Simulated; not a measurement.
# TlCl (Fm-3m): a volume series of phonon spectra, part 3 of 5

Which modes of TlCl drive its thermal expansion? The starting cell is a computed one from a database.

DFT LDA, scalar-relativistic, plane waves, PAW.

So far. Step 2 (Probe on a coarse mesh): The start is under -2.5 GPa at this level and looks like an insulator or semiconductor on this mesh. Step 5 (Relaxing to small residual forces and stress): The residual pressure is -0.0023 GPa, small enough for phonons.

## Step 6: Lattice dynamics at this volume, V/V0 1

The same q-mesh and k-mesh are kept at every volume, so that much of their error can cancel in the differences.

The input, input.yaml:

```yaml
crystal:
  lattice:
    - [0.0, 3.0984315635, 3.0984315635]
    - [3.0984315635, 0.0, 3.0984315635]
    - [3.0984315635, 3.0984315635, 0.0]
  atoms:
    - { symbol: Tl, position: [0.0, 0.0, 0.0] }
    - { symbol: Cl, position: [0.5, 0.5, 0.5] }
kpoints:
  mp_grid: { grid: [8, 8, 8] }
hamiltonian:
  xc: lda
scf:
  occupations: { method: fixed }
output:
  eigenvalues: true
phonons:
  method: dfpt
  dielectric: true
  rigid_motions: translations
  qmesh: [4, 4, 4]
  temperatures: { t_max: 1000, t_step: 50 }
  qpath:
    path:
      - [[0.0, 0.0, 0.0], [0.5, 0.0, 0.5], [0.625, 0.25, 0.625]]
      - [[0.375, 0.375, 0.75], [0.0, 0.0, 0.0], [0.5, 0.5, 0.5], [0.5, 0.25, 0.75], [0.5, 0.0, 0.5]]
    npoints: 10
```

Command:

```console
$ dft run input.yaml --threads 2 --pin off --max-ram 5120MiB --backend cpu --events-out ev --progress --plain --runs-dir out
```

Numbers of over 12 decimals in the logs are rounded to 6 here.

The program printed:

```text
[...]
Crystal: 2 atoms, lattice volume = 59.492 Å³
Basis set: ecut = 420 eV, 1211 PW (Γ), exchange–correlation on 60×60×60 points (8 copies of the dense FFT grid, shifted against one another)
Bands: 14, of which v1, the nominal top of the filled ones, is band 10 counted from 1 (9 counted from 0)
Symmetry: 48 space group operations
k-points: 59 of 512 (irreducible under 8 space group operations, time reversal used)
[...]
SCF iter   1: F=—  HF=-12192.420543 eV  |F-HF|=—  |Δ(HF+E_count)|=         —  Δρ=6.82e-3  dr2=4.23e-2  ethr=1.77e-3  ⟨swp⟩=4.0  Hψ=3825  notcnv=0  defer=53
[...]
SCF iter   7: F=-12192.404504 eV  HF=-12192.404504 eV  |F-HF|=3.64e-12  |Δ(HF+E_count)|=   1.07e-9  Δρ=2.69e-7  dr2=2.40e-11  ethr=1.00e-12  ⟨swp⟩=5.9  Hψ=5416  notcnv=0
SCF 1 converged in 7 iterations: F = -12192.404504 eV  dr2 = 2.40e-11
[...]
DFPT response loops at Γ: preconditioner auto → none (the input reference at scf.mixing.eps_inf says where Resta's filter doesn't serve); β = 0.50; Broyden in place of MSR1
── the response to a field inside a basis, on 8×8×8 k-points: an SCF that follows is theirs, and a resumed run solves both again ──
Bands: 11, of which v1, the nominal top of the filled ones, is band 10 counted from 1 (9 counted from 0)
k-points: 60 of 512 (irreducible under 12 space group operations)
[...]
Eigensolver: Dense (60 Hₖ)
SCF iter   1: F=—  HF=-12192.403290 eV  |F-HF|=—  |Δ(HF+E_count)|=         —  Δρ=6.72e-5  dr2=4.44e-7  ethr=1.00e-1
[...]
SCF iter   2: F=-12192.403290 eV  HF=-12192.403290 eV  |F-HF|=2.23e-8  |Δ(HF+E_count)|=  3.29e-10  Δρ=3.28e-5  dr2=9.86e-8  ethr=2.22e-9
SCF 1 converged in 2 iterations: F = -12192.403290 eV  dr2 = 9.86e-8
[...]
NSCF: frozen V_eff on 29 k-points
[...]
DFPT response loops at q = (0, 0, 0.25) (fractional): preconditioner auto → Resta (q_TF=auto, 2.275 Å⁻¹)  ε∞=5.9 (no band partly filled); β = 1.00, the filter's whole step (`scf.mixing.beta` (0.50) is not read by the response loops at its default; to damp them type it under 1.00, their step now; it binds the ground state too); Broyden in place of MSR1
[...]
SCF converged after 7 iterations
Free energy (F): -12192.404504 eV
[...]
Internal energy: -12192.404504 eV  (E = F + TS)
E sigma→0 (E₀):  -12192.404504 eV
Fermi energy:    4.920943 eV
[...]
--- Band table (eV; the first three rows and the last of 59) ---
  k-point 0: bands = [... 6 lower, 0.4608, 2.4622, 2.4622, 2.4622, 11.9017, 11.9017, 11.9017, 13.3331]
  k-point 1: bands = [... 6 lower, 0.1372, 2.4970, 2.4970, 2.8673, 10.5068, 11.2364, 11.2364, 13.2145]
  k-point 2: bands = [... 6 lower, -0.4081, 2.5850, 2.5850, 3.6576, 8.7069, 10.2292, 10.2292, 13.1639]
  k-point 58: bands = [... 6 lower, 0.1174, 1.3963, 1.3963, 3.7256, 8.9452, 9.6891, 9.6891, 14.4535]
--- Phonons (Γ-DFPT): 2 representative perturbations + reference, on 59 of 512 k-points (Σ response iterations 6) ---
  k mesh reduced under 8 symmetry operations, with k and −k counted as one. Each operation leaves every solved perturbation unchanged. A smaller set is not considered because the run solves the response to a homogeneous field
  ASR residual: 2.953e-4 → 0.000e0 eV/Å²; symmetrization residual: 1.067e-5 eV/Å²
  ASR residual per site (eV/Å²): 2.95e-4 2.10e-4
  Γ frequencies (cm⁻¹): 0.00 0.00 0.00 89.37 89.37 89.37
  ε∞ (high-frequency dielectric tensor):
        5.166931    -0.000000     0.000000
       -0.000000     5.166931     0.000000
        0.000000     0.000000     5.166931
  ε⁰ (static dielectric tensor: ions relaxed, cell fixed):
       17.905751     0.000000     0.000000
        0.000000    17.905751     0.000000
        0.000000     0.000000    17.905751
  ε⁰ − ε∞ (ionic part):
       12.738820     0.000000     0.000000
        0.000000    12.738820     0.000000
        0.000000     0.000000    12.738820
  softest optical mode at Γ: 89.37 cm⁻¹; the repairs (sum rule, projections) moved no ω² at Γ by more than (1.45 cm⁻¹)²
  Born effective charges Z* (e; rows j = field, columns β = displacement):
    site 0:
         1.92772    0.00000    0.00000
         0.00000    1.92772   -0.00000
         0.00000    0.00000    1.92772
    site 1:
        -1.92772   -0.00000   -0.00000
        -0.00000   -1.92772    0.00000
        -0.00000   -0.00000   -1.92772
  Z* charge neutrality: 1.253e-3 e pre-enforcement
  solved inside a basis spanned on kpoints, on 8×8×8 k-points, its susceptibility summed on 12×12×12: ε∞ is read to err by 1.4e-2, Z* by 1.4e-2 e (field_mesh: kpoints solves on kpoints); Z* is corrected for what the basis lacks
  optical modes at Γ without the LO–TO term, one row a degenerate level:
      ω (cm⁻¹)  modes    IR ((D/Å)²/amu)
         89.37      3             8.5138
  optical modes at Γ + LO–TO along q̂ = [1.0000, 0.0000, 0.0000]:
      ω (cm⁻¹)  modes    IR ((D/Å)²/amu)
         89.37      2             5.6758
        166.37      1             2.8379
  optical modes at Γ + LO–TO along q̂ = [0.0000, 1.0000, 0.0000]:
      ω (cm⁻¹)  modes    IR ((D/Å)²/amu)
         89.37      2             5.6758
        166.37      1             2.8379
  optical modes at Γ + LO–TO along q̂ = [0.0000, 0.0000, 1.0000]:
      ω (cm⁻¹)  modes    IR ((D/Å)²/amu)
         89.37      2             5.6758
        166.37      1             2.8379
--- Phonons (arbitrary-q DFPT): 8 irreducible q on the 4×4×4 mesh ---
  q = [0.0000, 0.0000, 0.0000] (star 1, of the zone-centre solve; hermiticity 2.40e-5, symmetrization 1.03e-12): 0.00 0.00 0.00 89.37 89.37 89.37
  q = [0.0000, 0.0000, 0.2500] (star 8, 2 solved perturbations on 288 of 512 k-point pairs; hermiticity 5.03e-6, symmetrization 1.52e-12): 29.84 29.84 48.06 111.74 111.74 167.30
[...]
q = [0.0000, 0.2500, 0.2500] (star 6, 4 solved perturbations in 528 linear systems a pass and spin channel, the states on 164 of 512 k-point pairs; hermiticity 7.47e-6, symmetrization 7.04e-13): 12.88 12.88 58.13 88.56 88.56 146.06
[...]
sum rule: each row above includes the acoustic sum rule's correction from the zone centre's row sums; it moved no ω² by more than (1.27 cm⁻¹)²
  mesh force constants: q→R imaginary residual 3.74e-18; ASR residual 2.953e-4 → 0.000e0 eV/Å²; symmetrization residual 1.554e-15 eV/Å²
  interpolated dispersion: 63 rows × 6 modes
  density of states and harmonic sums: on the 20×20×20 q-mesh, interpolated from the force constants of a 4×4×4 supercell (with the dipole–dipole term)
  largest difference from the sums on the solved wave vectors: F 1.46e-2 eV, S 2.25e-5 and C_V 7.88e-6 eV/K
  zero-point energy: 0.028633 eV/cell   skipped modes (ω ≤ 0): 5, of them read as no rigid motion or as one in doubt: 2 (1.875e-3 modes/cell left out, lowest -14.32 cm⁻¹)   left out of the sums: 3.75e-4 of the cell's modes: C_V's classical limit lies that fraction below 3 k_B per atom; for a crystal, a wire or a layer, F and S can be off by more, and a phonons.interpolated_qmesh denser along its periods is the remedy for the sampling
```

Elapsed: 3 min, on 2 threads of Arm Neoverse V2, shared host; peak memory 1.1 GiB; 5.9 min of CPU time.

This step gave:

```
Γ frequencies                : 0, 0, 0, 89.37, 89.37, 89.37 cm⁻¹ (negative: imaginary)
lowest frequency on the path : -14.32 cm⁻¹
point group                  : m-3m
highest frequency            : 167.3 cm⁻¹
```

LO-TO term included. The phonon branches at the labelled points (cm⁻¹):

```csv
point,branch 1,branch 2,branch 3,branch 4,branch 5,branch 6
Γ,0,0,0,89,89,166
halfway,13,13,58,89,89,146
X,-14,12,12,70,82,82
halfway,14,24,30,72,88,98
U,26,34,48,78,104,126
jump to K,26,34,48,78,104,126
halfway,18,35,57,92,121,161
Γ,0,0,0,89,89,166
halfway,30,30,48,112,112,167
L,38,38,71,128,128,164
halfway,37,39,59,108,114,150
W,17,17,50,78,78,138
halfway,16,18,40,73,83,114
X,-14,12,12,70,82,82
```

The phonon branches as a text plot (rows in cm⁻¹):

```
    164 |****                   ********************
    156 |    **              ***                    **
    148 |      *            *                         **
    141 |                  *                            ****
    133 |       *                                           *
    126 |                 *  ***              *******        *
    118 |                *  *   *            *      **
    111 |        *      *  *     *          *         *
    103 |                **       **       *           *      *
     95 |  **          **       *****    **             *
     88 |**  *******  **     ***     ****               *      *
     80 |           ***   ***                            ********
     73 |           ******                      ***        ******
     65 |                   ****               *   ***
     58 |      ***         *    *            **       **
     50 |    **           *      *          *           *****
     42 |   *     **     *        **       *        ***      *
     35 |               **********        *  ************     *
     27 |  *        *  *****      ***      **
     20 | *      *    * *   ******  *    **              ***** *
     12 |  ****** ******          ****  **                    ***
      5 | *                          *  *
     -3 |*                            **
    -11 |            **                                        **
         Γ           X  U|K            Γ         L        W     X
```

Tetrahedra on 20 20 20, mean over bins of 2 cm⁻¹. The phonon density of states by wavenumber; read off at these points:

```csv
wavenumber (cm⁻¹),phonon density of states (1/cm⁻¹/cell)
-15.0,0
-11.0,1.0e-5
-5.0,8.0e-5
-1.0,1.7e-4
5.0,6.0e-4
9.0,0.00209
15.0,0.0208
19.0,0.0568
25.0,0.0664
29.0,0.0661
35.0,0.103
37.0,0.166
39.0,0.152
45.0,0.0173
49.0,0.0316
53.0,0.0403
57.0,0.0666
59.0,0.0493
63.0,0.0344
69.0,0.00641
73.0,0.00503
79.0,0.0165
83.0,0.0326
89.0,0.0531
93.0,0.0618
99.0,0.0439
103.0,0.0397
107.0,0.0380
113.0,0.0378
117.0,0.0392
123.0,0.0445
127.0,0.0425
133.0,0.0116
137.0,0.0164
143.0,0.0229
147.0,0.0233
153.0,0.0238
157.0,0.0243
163.0,0.0275
167.0,0.0218
```

Phonopy on the run's constants, 15x15x15 mesh, Gaussian sigma 2.0 cm⁻¹. The modes by wavenumber; read off at these points; values in 1/cm⁻¹/cell:

```csv
wavenumber (cm⁻¹),Cl,Tl
-15.0,0,0
-10.0,2.3e-4,2.1e-4
-5.0,1.3e-4,1.2e-4
0.0,2.7e-5,1.5e-4
5.0,5.5e-5,3.6e-4
10.0,6.8e-4,0.00372
15.0,0.00490,0.0220
20.0,0.0109,0.0465
22.3,0.0117,0.0510
25.0,0.0108,0.0519
30.0,0.00693,0.0614
35.0,0.00600,0.111
37.4,0.00406,0.135
40.0,0.00199,0.0812
45.0,0.00175,0.0177
50.0,0.00224,0.0317
55.0,0.00306,0.0484
57.6,0.00291,0.0519
60.0,0.00226,0.0456
65.0,7.5e-4,0.0196
70.0,0.00116,0.00568
75.0,0.00584,0.00359
80.0,0.0151,0.00593
85.0,0.0309,0.00861
90.0,0.0461,0.00953
91.6,0.0485,0.00923
95.0,0.0439,0.00689
100.0,0.0399,0.00448
105.0,0.0350,0.00307
110.0,0.0334,0.00187
115.0,0.0354,0.00151
120.0,0.0435,0.00106
121.8,0.0449,9.2e-4
125.0,0.0427,5.4e-4
130.0,0.0180,2.2e-4
135.0,0.0158,2.8e-4
140.0,0.0192,1.9e-4
145.0,0.0237,2.3e-4
150.0,0.0230,2.7e-4
155.0,0.0231,4.0e-4
160.0,0.0246,8.2e-4
163.4,0.0251,0.00145
165.0,0.0236,0.00178
170.0,0.00290,3.3e-4
175.0,0,0
```

Born charge (rows field, columns displacement) (e), principal values of the symmetric part by kind of site:

```csv
atom,atoms with these values,low,middle,high,mean
Tl1,1,1.93,1.93,1.93,1.93
Cl2,1,-1.93,-1.93,-1.93,-1.93
```

In full for Tl1:

```
1.93 0.00 0.00
0.00 1.93 0.00
0.00 0.00 1.93
```

ε∞:

```
5.17 0.00 0.00
0.00 5.17 0.00
0.00 0.00 5.17
```

No LO-TO term. The modes at Γ (shares of kinetic energy by element, %):

```csv
mode,frequency (cm⁻¹),symmetry,Tl %,Cl %
1,0.0,T1u,85,15
2,0.0,T1u,85,15
3,0.0,T1u,85,15
4,89.4,T1u,15,85
5,89.4,T1u,15,85
6,89.4,T1u,15,85
```

Displacements in mode 6 (89.4 cm⁻¹), the largest set to 1:
```
Tl1  0.00  0.03 -0.17
Cl2  0.00 -0.18  1.00
```

The lowest solved frequency is -14.3 cm⁻¹, so the cell is unstable here and gives no valid free energy.

## Step 7: Single point at a scaled cell, V/V0 1.015

Symmetry fixes every atom, so a single point at the scaled cell gives the energy and pressure of this member.

The cell differs from the one that the last finished run ended in (a 4.382 → 4.404 Å, b 4.382 → 4.404 Å, c 4.382 → 4.404 Å).

input.yaml, the sections that differ from step 6:

```yaml
crystal:
  lattice:
    - [0.0, 3.1138468997, 3.1138468997]
    - [3.1138468997, 0.0, 3.1138468997]
    - [3.1138468997, 3.1138468997, 0.0]
  atoms:
    - { symbol: Tl, position: [0.0, 0.0, 0.0] }
    - { symbol: Cl, position: [0.5, 0.5, 0.5] }
output:
  forces: true
  stress: true
  eigenvalues: true
  write_density: true
  write_potential: true
  elf: true
  volumetric_format: npy
# kpoints, hamiltonian, scf: as in step 6
# phonons: removed
```

The program printed:

```text
[...]
Crystal: 2 atoms, lattice volume = 60.384 Å³
Basis set: ecut = 420 eV, 1243 PW (Γ)
Bands: 14, of which v1, the nominal top of the filled ones, is band 10 counted from 1 (9 counted from 0)
Symmetry: 48 space group operations
[...]
k-points: 29 of 512
[...]
SCF iter   1: F=—  HF=-12192.419133 eV  |F-HF|=—  |Δ(HF+E_count)|=         —  Δρ=6.73e-3  dr2=4.21e-2  ethr=1.77e-3  ⟨swp⟩=4.0  Hψ=1876  notcnv=0  defer=25
[...]
SCF iter   6: F=-12192.403298 eV  HF=-12192.403298 eV  |F-HF|=2.47e-10  |Δ(HF+E_count)|=   8.47e-8  Δρ=3.05e-6  dr2=3.31e-9  ethr=5.00e-10  ⟨swp⟩=9.3  Hψ=2813  notcnv=0
SCF 1 converged in 6 iterations: F = -12192.403298 eV  dr2 = 3.31e-9
[...]
SCF converged after 6 iterations
Free energy (F): -12192.403298 eV
[...]
Internal energy: -12192.403298 eV  (E = F + TS)
E sigma→0 (E₀):  -12192.403298 eV
Fermi energy:    4.704999 eV
[...]
--- Stress (GPa, compression-positive) ---
       -0.422896       0.000000       0.000000
       -0.000000      -0.422896       0.000000
       -0.000000      -0.000000      -0.422896
  P = ⅓ Tr σ = -0.4229 GPa (-4.229 kbar)
--- Band table (eV; the first three rows and the last of 29) ---
  k-point 0: bands = [... 6 lower, 0.2888, 2.3377, 2.3377, 2.3377, 11.6592, 11.6592, 11.6592, 13.1606]
  k-point 1: bands = [... 6 lower, -0.0145, 2.3707, 2.3707, 2.7219, 10.2937, 11.0182, 11.0182, 13.0271]
  k-point 2: bands = [... 6 lower, -0.5347, 2.4543, 2.4543, 3.4842, 8.5171, 10.0352, 10.0352, 12.9703]
  k-point 28: bands = [... 6 lower, -0.0157, 1.2966, 1.2966, 3.5475, 8.7589, 9.4908, 9.4908, 14.2457]
```

Wall time 1.1 s (2 threads); peak memory 0.3 GiB; 1.9 s of CPU time.

Numbers from this step:

```yaml
pressure: -0.4229 GPa
gap_on_the_k_mesh: 1.789 eV
volume_per_atom: 30.19 Å³
```

Electrostatic potential energy in the ac plane of the conventional cell at fractional y = 0.000, with atoms of Tl and Cl within 0.2 Å of it. With pseudopotentials it is smooth inside the atoms' cores, unlike the true potential.

Ten even steps from '0' (-43 eV) to '9' (9 eV), each cell a mean:
```
00489961004899610
13699985347999841
67899999889999986
99999999999999999
99999999999999999
89999987678999998
36899963125899974
01799840002799840
00699830101699830
03899851003799951
67999985346899986
99999998889999999
99999999999999999
88999999999999998
35899998678999864
01589973016999730
10389960003899610
```
Columns run along a (6.2 Å; values clipped at the 3rd and 97th percentile), rows up along c (6.2 Å), edges of the conventional cell, whose origin can differ from the input's. Atoms in or near the plane, at fractional coordinates: Tl at (0.00, 0.00), Tl at (0.50, 0.50), Cl at (0.50, 0.00), Cl at (0.00, 0.50).

Valence density in the ac plane of the conventional cell at fractional y = 0.000, with atoms of Tl and Cl within 0.2 Å of it. It is the smooth field of the valence electrons, not physical close to the nuclei.

Values in e/Å³, 9 rows by 16 columns, each cell a mean:
```
4.6 2.5 0.8 0.2 0.1 0.4 1.1 1.4 1.3 1.3 0.6 0.2 0.1 0.4 1.6 3.9
0.6 0.4 0.2 0.1 0.0 0.1 0.2 0.4 0.4 0.3 0.1 0.1 0.0 0.1 0.3 0.5
0.3 0.2 0.1 0.0 0.0 0.1 0.2 0.3 0.3 0.2 0.1 0.0 0.0 0.1 0.1 0.2
1.3 1.1 0.4 0.1 0.1 0.3 1.1 2.6 3.0 1.7 0.6 0.2 0.1 0.3 0.8 1.3
0.8 1.6 0.8 0.2 0.2 0.6 2.3 5.7 7.0 3.7 1.1 0.2 0.2 0.5 1.4 1.2
1.1 0.8 0.3 0.1 0.1 0.2 0.7 1.6 1.9 1.1 0.4 0.1 0.1 0.2 0.6 1.0
0.2 0.1 0.1 0.0 0.0 0.1 0.1 0.2 0.2 0.1 0.1 0.0 0.0 0.1 0.1 0.2
1.0 0.6 0.2 0.1 0.1 0.1 0.4 0.6 0.7 0.5 0.2 0.1 0.1 0.2 0.4 0.9
6.0 3.2 1.0 0.2 0.1 0.4 1.2 1.4 1.0 1.5 0.7 0.2 0.2 0.5 2.0 5.0
```
Columns run along a (6.2 Å), rows up along c (6.2 Å), edges of the conventional cell, whose origin can differ from the input's. Atoms in or near the plane, at fractional coordinates: Tl at (0.00, 0.00), Tl at (0.50, 0.50), Cl at (0.50, 0.00), Cl at (0.00, 0.50).

ELF in the ac plane of the conventional cell at fractional y = 0.000, with atoms of Tl and Cl within 0.2 Å of it. It is the smooth field of the valence electrons, not physical close to the nuclei.

Values, 9 rows by 16 columns, each cell a mean:
```
0.16 0.31 0.40 0.22 0.20 0.66 0.84 0.76 0.71 0.83 0.79 0.37 0.15 0.34 0.37 0.20
0.32 0.29 0.23 0.10 0.07 0.28 0.49 0.59 0.60 0.54 0.38 0.13 0.07 0.18 0.27 0.31
0.42 0.37 0.24 0.08 0.04 0.12 0.20 0.24 0.24 0.22 0.16 0.07 0.05 0.16 0.32 0.41
0.80 0.83 0.73 0.32 0.13 0.32 0.40 0.29 0.26 0.36 0.38 0.20 0.17 0.59 0.82 0.82
0.50 0.79 0.82 0.42 0.17 0.36 0.32 0.07 0.07 0.20 0.40 0.24 0.23 0.71 0.85 0.63
0.82 0.80 0.65 0.26 0.11 0.28 0.38 0.35 0.34 0.38 0.35 0.17 0.14 0.51 0.76 0.81
0.29 0.24 0.15 0.05 0.03 0.09 0.17 0.21 0.22 0.19 0.13 0.05 0.04 0.11 0.21 0.27
0.36 0.35 0.29 0.14 0.10 0.39 0.64 0.73 0.74 0.69 0.52 0.19 0.09 0.23 0.34 0.36
0.11 0.24 0.40 0.23 0.22 0.69 0.85 0.69 0.59 0.81 0.81 0.40 0.16 0.35 0.35 0.12
```
Columns run along a (6.2 Å), rows up along c (6.2 Å), edges of the conventional cell, whose origin can differ from the input's. Atoms in or near the plane, at fractional coordinates: Tl at (0.00, 0.00), Tl at (0.50, 0.50), Cl at (0.50, 0.00), Cl at (0.00, 0.50).

At this level the gap is 1.79 eV on the k-mesh of the self-consistent run, which can miss the band edges.

[end of part 3 of 5]

[Logs are printed without paths, hosts, clocks, repeated set-up lines and the standing remarks that a program may print on its own settings, such as how far it seeks lower states.]

[Hosts, paths, dates, database ids (printed as entryN), source tags and the programs' standing remarks are cut or masked in the printed files.]

[A step with changed settings may run another functional than the one named; its input shows which.]

[Of the runs on displaced cells, only some may be shown.]
